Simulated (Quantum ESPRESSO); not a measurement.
# KI (Fm-3m): thermal conductivity from displaced supercells

Wanted: κ(T) of KI with its sensitivity to mesh, solver and scattering.

Experimental results on record:
- thermal conductivity 2.6 W/m/K near room temperature (given in “Combining the AFLOW GIBBS and Elastic Libraries to efficiently and robustly screen thermo-mechanical properties of solids”, 2017, arXiv:1611.05714)
- thermal conductivity 2.6 W/m/K near room temperature (given in “Predicting the lattice thermal conductivity of solids by solving the Boltzmann transport equation: AFLOW - AAPL an automated, accurate and efficient framework”, 2017, arXiv:1611.05481)

Calculated with Quantum ESPRESSO 7.5; DFT LDA, scalar-relativistic, plane waves, GBRV ultrasoft pseudopotentials.

### Step 1. The starting structure

Symmetry: Fm-3m, No. 225, cubic system. Conventional cell: a = 7.066 Å, b = 7.066 Å, c = 7.066 Å, α = 90.00°, β = 90.00°, γ = 90.00°. K has 6 I at 3.53 Å nearest. Nearest to I lie 6 K at 3.53 Å. Farther neighbours and most contacts between anions are not listed.

Structure file:

```cif
data_structure
_symmetry_space_group_name_H-M 'P 1'
_symmetry_Int_Tables_number 1
_cell_length_a 4.9961
_cell_length_b 4.9961
_cell_length_c 4.9961
_cell_angle_alpha 60.000
_cell_angle_beta 60.000
_cell_angle_gamma 60.000
_cell_volume 88.18
loop_
_atom_site_label
_atom_site_type_symbol
_atom_site_fract_x
_atom_site_fract_y
_atom_site_fract_z
_atom_site_occupancy
K1 K 0.00000 0.00000 0.00000 1
I2 I 0.50000 0.50000 0.50000 1
```

### Step 2. Probe on a coarse mesh

A cheap single point shows whether the cell is a metal or an insulator and how far it is from rest; that sets the k-mesh and the occupations of what follows.

Input file probe.in:

```
 &control
    calculation='scf',
    prefix='x',
    outdir='./tmp',
    pseudo_dir='./pseudo',
    tprnfor=.true.,
    tstress=.true.,
    verbosity='high',
 /
 &system
    ibrav=0,
    nat=2,
    ntyp=2,
    ecutwfc=40.0,
    ecutrho=240.0,
    occupations='smearing',
    smearing='gaussian',
    degauss=0.01,
 /
 &electrons
    conv_thr=1.0d-07,
    mixing_beta=0.7,
    electron_maxstep=100,
 /
ATOMIC_SPECIES
 K      39.0983  K.upf
 I     126.9045  I.upf
CELL_PARAMETERS angstrom
     0.000000000    3.532775000    3.532775000
     3.532775000    0.000000000    3.532775000
     3.532775000    3.532775000    0.000000000
ATOMIC_POSITIONS crystal
 K      0.000000000   0.000000000   0.000000000
 I      0.500000000   0.500000000   0.500000000
K_POINTS automatic
 4 4 4 0 0 0
```

Command:

```sh
$ OMP_NUM_THREADS=1 mpirun -n 8 pw.x -nk 8 -in probe.in > probe.out
```

What it wrote:

```text
Program PWSCF v.7.5

     This program is part of the open-source Quantum ESPRESSO suite
     for quantum simulation of materials; please cite
         "P. Giannozzi et al., J. Phys.:Condens. Matter 21 395502 (2009);
         "P. Giannozzi et al., J. Phys.:Condens. Matter 29 465901 (2017);
         "P. Giannozzi et al., J. Chem. Phys. 152 154105 (2020);
     in publications or presentations arising from this work. More details at

     Message from routine setup:
     using ibrav=0 with symmetry is DISCOURAGED, use correct ibrav instead

     G-vector sticks info
     --------------------
     sticks:   dense  smooth     PW     G-vecs:    dense   smooth      PW
     Sum        1483     967    295                37461    20179    3215

     Using Slab Decomposition

     bravais-lattice index     =            0
     lattice parameter (alat)  =       9.4413  a.u.
     unit-cell volume          =     595.0789 (a.u.)^3
     number of atoms/cell      =            2
     number of atomic types    =            2
     number of electrons       =        16.00
     number of Kohn-Sham states=           12
     kinetic-energy cutoff     =      40.0000  Ry
     charge density cutoff     =     240.0000  Ry
     scf convergence threshold =      1.0E-07
     mixing beta               =       0.7000
     number of iterations used =            8  plain     mixing
     Exchange-correlation= SLA  PZ   NOGX NOGC
                           (   1   1   0   0   0   0   0)

     celldm(1)=   9.441258  celldm(2)=   0.000000  celldm(3)=   0.000000
     celldm(4)=   0.000000  celldm(5)=   0.000000  celldm(6)=   0.000000

     crystal axes: (cart. coord. in units of alat)
               a(1) = (   0.000000   0.707107   0.707107 )
               a(2) = (   0.707107   0.000000   0.707107 )
               a(3) = (   0.707107   0.707107   0.000000 )

     reciprocal axes: (cart. coord. in units 2 pi/alat)
               b(1) = ( -0.707107  0.707107  0.707107 )
               b(2) = (  0.707107 -0.707107  0.707107 )
               b(3) = (  0.707107  0.707107 -0.707107 )

     PseudoPot. # 1 for K  read from file:
     ./pseudo/K.upf
     Pseudo is Ultrasoft + core correction, Zval =  9.0
     Using radial grid of  841 points,  6 beta functions with:
                l(1) =   0
                l(2) =   0
                l(3) =   1
                l(4) =   1
                l(5) =   2
                l(6) =   2
     Q(r) pseudized with  6 coefficients,  rinner =    1.500   1.500   1.500
                                                       1.500   1.500

     PseudoPot. # 2 for I  read from file:
     ./pseudo/I.upf
     Pseudo is Ultrasoft + core correction, Zval =  7.0
     Using radial grid of  893 points,  6 beta functions with:
                l(1) =   0
                l(2) =   0
                l(3) =   1
                l(4) =   1
                l(5) =   2
                l(6) =   2
     Q(r) pseudized with  8 coefficients,  rinner =    1.500   1.500   1.500
                                                       1.500   1.500

     atomic species   valence    mass     pseudopotential
     K                 9.00    39.09830     K ( 1.00)
     I                 7.00   126.90450     I ( 1.00)

     48 Sym. Ops., with inversion, found

                                    s                        frac. trans.

      isym =  1     identity

 cryst.   s( 1) = (     1          0          0      )
                  (     0          1          0      )
                  (     0          0          1      )

 cart.    s( 1) = (  1.0000000 -0.0000000  0.0000000 )
                  ( -0.0000000  1.0000000  0.0000000 )
                  ( -0.0000000  0.0000000  1.0000000 )

      isym =  2     180 deg rotation - cart. axis [0,0,1]

 cryst.   s( 2) = (     0          1         -1      )
                  (     1          0         -1      )
                  (     0          0         -1      )

 cart.    s( 2) = ( -1.0000000  0.0000000  0.0000000 )
                  (  0.0000000 -1.0000000  0.0000000 )
                  (  0.0000000 -0.0000000  1.0000000 )

      isym =  3     180 deg rotation - cart. axis [0,1,0]

 cryst.   s( 3) = (     0         -1          1      )
                  (     0         -1          0      )
                  (     1         -1          0      )

 cart.    s( 3) = ( -1.0000000 -0.0000000 -0.0000000 )
                  (  0.0000000  1.0000000 -0.0000000 )
                  (  0.0000000  0.0000000 -1.0000000 )

      isym =  4     180 deg rotation - cart. axis [1,0,0]

 cryst.   s( 4) = (    -1          0          0      )
                  (    -1          0          1      )
                  (    -1          1          0      )

 cart.    s( 4) = (  1.0000000  0.0000000 -0.0000000 )
                  ( -0.0000000 -1.0000000 -0.0000000 )
                  ( -0.0000000 -0.0000000 -1.0000000 )

      isym =  5     180 deg rotation - cart. axis [1,1,0]

 cryst.   s( 5) = (    -1          0          1      )
[...]
cart.    s( 5) = ( -0.0000000  1.0000000 -0.0000000 )
[...]
isym =  6     180 deg rotation - cart. axis [1,-1,0]

 cryst.   s( 6) = (     0         -1          0      )
[...]
cart.    s( 6) = (  0.0000000 -1.0000000 -0.0000000 )
[...]
isym =  7      90 deg rotation - cart. axis [0,0,-1]

 cryst.   s( 7) = (     0          1          0      )
[...]
cart.    s( 7) = (  0.0000000  1.0000000  0.0000000 )
[...]
isym =  8      90 deg rotation - cart. axis [0,0,1]

 cryst.   s( 8) = (     1          0         -1      )
[...]
cart.    s( 8) = ( -0.0000000 -1.0000000  0.0000000 )
[...]
isym =  9     180 deg rotation - cart. axis [1,0,1]

 cryst.   s( 9) = (    -1          1          0      )
[...]
cart.    s( 9) = (  0.0000000  0.0000000  1.0000000 )
[...]
isym = 10     180 deg rotation - cart. axis [-1,0,1]

 cryst.   s(10) = (     0          0         -1      )
[...]
cart.    s(10) = ( -0.0000000  0.0000000 -1.0000000 )
[...]
isym = 11      90 deg rotation - cart. axis [0,1,0]

 cryst.   s(11) = (     0          0          1      )
[...]
cart.    s(11) = ( -0.0000000 -0.0000000  1.0000000 )
[...]
isym = 12      90 deg rotation - cart. axis [0,-1,0]

 cryst.   s(12) = (     1         -1          0      )
[...]
---- Real-time Memory Report at c_bands before calling an iterative solver
            76 MiB given to the printing process from OS
            49 MiB allocation reported by mallinfo(arena+hblkhd)
------------------
     ethr =  7.12E-08,  avg # of iterations =  4.9

     total energy              =    -121.87131799 Ry
     estimated scf accuracy    <       0.00000354 Ry

     iteration #  7     ecut=    40.00 Ry     beta= 0.70
     Davidson diagonalization with overlap

---- Real-time Memory Report at c_bands before calling an iterative solver
            78 MiB given to the printing process from OS
            49 MiB allocation reported by mallinfo(arena+hblkhd)
------------------
     ethr =  2.21E-08,  avg # of iterations =  2.5

     End of self-consistent calculation

          k = 0.0000 0.0000 0.0000 (  2637 PWs)   bands (ev):

   -27.1076 -10.7850 -10.7850 -10.7850  -9.5345   1.0823   1.0823   1.0823
     4.6833   7.3803   7.3803   8.1443

     occupation numbers
     1.0000   1.0000   1.0000   1.0000   1.0000   1.0000   1.0000   1.0000
     0.0000   0.0000   0.0000   0.0000

          k = 0.1768 0.1768-0.1768 (  2548 PWs)   bands (ev):

   -27.1065 -10.8779 -10.7851 -10.7851  -9.3763   0.2750   0.8973   0.8973
     5.8241   7.4232   7.9957   7.9958

     occupation numbers
     1.0000   1.0000   1.0000   1.0000   1.0000   1.0000   1.0000   1.0000
     0.0000   0.0000   0.0000   0.0000

          k =-0.3536-0.3536 0.3536 (  2512 PWs)   bands (ev):

   -27.1053 -10.9563 -10.7859 -10.7859  -9.2310  -0.3030   0.7303   0.7303
     6.3277   8.5291   9.0543   9.0543

     occupation numbers
     1.0000   1.0000   1.0000   1.0000   1.0000   1.0000   1.0000   1.0000
     0.0000   0.0000   0.0000   0.0000

          k = 0.3536 0.0000 0.0000 (  2557 PWs)   bands (ev):

   -27.1061 -10.8524 -10.7940 -10.7940  -9.3914   0.2545   0.8686   0.8686
     6.0579   6.3771   8.7743   8.7771

     occupation numbers
     1.0000   1.0000   1.0000   1.0000   1.0000   1.0000   1.0000   1.0000
     0.0000   0.0000   0.0000   0.0000

          k =-0.1768-0.5303 0.5303 (  2530 PWs)   bands (ev):

   -27.1050 -10.8889 -10.8043 -10.7949  -9.3078   0.0022   0.5153   0.7160
     6.5007   7.5221   8.1728   9.1869

     occupation numbers
     1.0000   1.0000   1.0000   1.0000   1.0000   1.0000   1.0000   1.0000
     0.0000   0.0000   0.0000   0.0000

          k = 0.0000-0.3536 0.3536 (  2548 PWs)   bands (ev):

   -27.1053 -10.9046 -10.8061 -10.7866  -9.2922   0.0022   0.5591   0.7410
     6.9540   7.3818   8.0744   8.6052

     occupation numbers
     1.0000   1.0000   1.0000   1.0000   1.0000   1.0000   1.0000   1.0000
     0.0000   0.0000   0.0000   0.0000

          k =-0.7071 0.0000 0.0000 (  2498 PWs)   bands (ev):

   -27.1046 -10.8327 -10.8029 -10.8029  -9.3913   0.0457   0.7030   0.7030
     5.7786   6.5590   9.0500   9.5757

     occupation numbers
     1.0000   1.0000   1.0000   1.0000   1.0000   1.0000   1.0000   1.0000
     0.0000   0.0000   0.0000   0.0000

          k =-0.7071 0.3536 0.0000 (  2520 PWs)   bands (ev):

   -27.1046 -10.8439 -10.8180 -10.8180  -9.3229   0.3241   0.3241   0.4526
     7.3210   7.3210   7.4707   8.9988

     occupation numbers
     1.0000   1.0000   1.0000   1.0000   1.0000   1.0000   1.0000   1.0000
     0.0000   0.0000   0.0000   0.0000

     the Fermi energy is     3.5480 ev

!    total energy              =    -121.87131884 Ry
     estimated scf accuracy    <       0.00000006 Ry
     smearing contrib. (-TS)   =      -0.00000000 Ry
     internal energy E=F+TS    =    -121.87131884 Ry

     The total energy is F=E-TS. E is the sum of the following terms:
     one-electron contribution =     -29.80354318 Ry
     hartree contribution      =      19.21259168 Ry
     xc contribution           =     -56.35669173 Ry
     ewald contribution        =     -54.92367561 Ry

     convergence has been achieved in   7 iterations

     Forces acting on atoms (cartesian axes, Ry/au):

     atom    1 type  1   force =     0.00000000    0.00000000    0.00000000
     atom    2 type  2   force =    -0.00000000    0.00000000   -0.00000000
     The non-local contrib.  to forces
     atom    1 type  1   force =     0.00000000    0.00000000   -0.00000000
     atom    2 type  2   force =     0.00000000    0.00000000   -0.00000000
     The ionic contribution  to forces
     atom    1 type  1   force =     0.00000000    0.00000000    0.00000000
     atom    2 type  2   force =     0.00000000   -0.00000000    0.00000000
     The local contribution  to forces
     atom    1 type  1   force =     0.00000000    0.00000000    0.00000000
     atom    2 type  2   force =    -0.00000000   -0.00000000   -0.00000000
     The core correction contribution to forces
     atom    1 type  1   force =     0.00000000    0.00000000   -0.00000000
     atom    2 type  2   force =    -0.00000000    0.00000000   -0.00000000
     The Hubbard contrib.    to forces
     atom    1 type  1   force =     0.00000000    0.00000000    0.00000000
     atom    2 type  2   force =     0.00000000    0.00000000    0.00000000
     The SCF correction term to forces
     atom    1 type  1   force =    -0.00000000    0.00000000    0.00000000
     atom    2 type  2   force =    -0.00000000    0.00000000    0.00000000

     Total force =     0.000000     Total SCF correction =     0.000000

     Computing stress (Cartesian axis) and pressure

          total   stress  (Ry/bohr**3)                   (kbar)     P=      -17.84
  -0.00012125   0.00000000   0.00000000          -17.84        0.00        0.00
   0.00000000  -0.00012125   0.00000000            0.00      -17.84        0.00
   0.00000000   0.00000000  -0.00012125            0.00        0.00      -17.84

     kinetic stress (kbar)   4072.45     -0.00      0.00
                               -0.00   4072.45      0.00
                                0.00      0.00   4072.45

     local   stress (kbar)  -3490.70     -0.00      0.00
                               -0.00  -3490.70     -0.00
                                0.00     -0.00  -3490.70

     nonloc. stress (kbar)   3691.26      0.00      0.00
                                0.00   3691.26      0.00
                               -0.00      0.00   3691.26

     hartree stress (kbar)   1583.13      0.00      0.00
                                0.00   1583.13      0.00
                                0.00      0.00   1583.13

     exc-cor stress (kbar)   9349.10      0.00      0.00
                                0.00   9349.10      0.00
                                0.00      0.00   9349.10

     corecor stress (kbar) -10697.32     -0.00      0.00
                               -0.00 -10697.32      0.00
                                0.00      0.00 -10697.32

     ewald   stress (kbar)  -4525.76      0.00     -0.00
                                0.00  -4525.76      0.00
                               -0.00      0.00  -4525.76

     hubbard stress (kbar)      0.00      0.00      0.00
                                0.00      0.00      0.00
                                0.00      0.00      0.00

     DFT-D   stress (kbar)      0.00      0.00      0.00
[...]
XDM     stress (kbar)      0.00      0.00      0.00
[...]
dft-nl  stress (kbar)      0.00      0.00      0.00
                                0.00      0.00      0.00
                                0.00      0.00      0.00

     TS-vdW  stress (kbar)      0.00      0.00      0.00
                                0.00      0.00      0.00
                                0.00      0.00      0.00

     MDB     stress (kbar)      0.00      0.00      0.00
                                0.00      0.00      0.00
                                0.00      0.00      0.00

     3D-RISM stress (kbar)      0.00      0.00      0.00
                                0.00      0.00      0.00
                                0.00      0.00      0.00

     Writing all to output data dir ./tmp/x.save/ :
     XML data file, charge density, pseudopotentials, collected wavefunctions

   JOB DONE.
```

Wall time 2.2 s (8 MPI ranks of Arm Neoverse V2, shared host); 16 s of CPU time.

A gap read on the k-mesh alone can miss the band edges.

This step gave:

```yaml
volume_per_atom: 44.09 Å³
pressure: -1.784 GPa
gap_on_the_k_mesh: 3.601 eV
```

The start is under -1.8 GPa at this level and looks like an insulator or semiconductor on this mesh.

(Part 1 of 5 ends here.)

[Logs are printed without paths, hosts, clocks, repeated set-up lines and the standing remarks that a program may print on its own settings, such as how far it seeks lower states.]

[Hosts, paths, dates, database ids (printed as entryN), source tags and the programs' standing remarks are cut or masked in the printed files.]

[A step with changed settings may run another functional than the one named; its input shows which.]

[Of the runs on displaced cells, only some may be shown.]
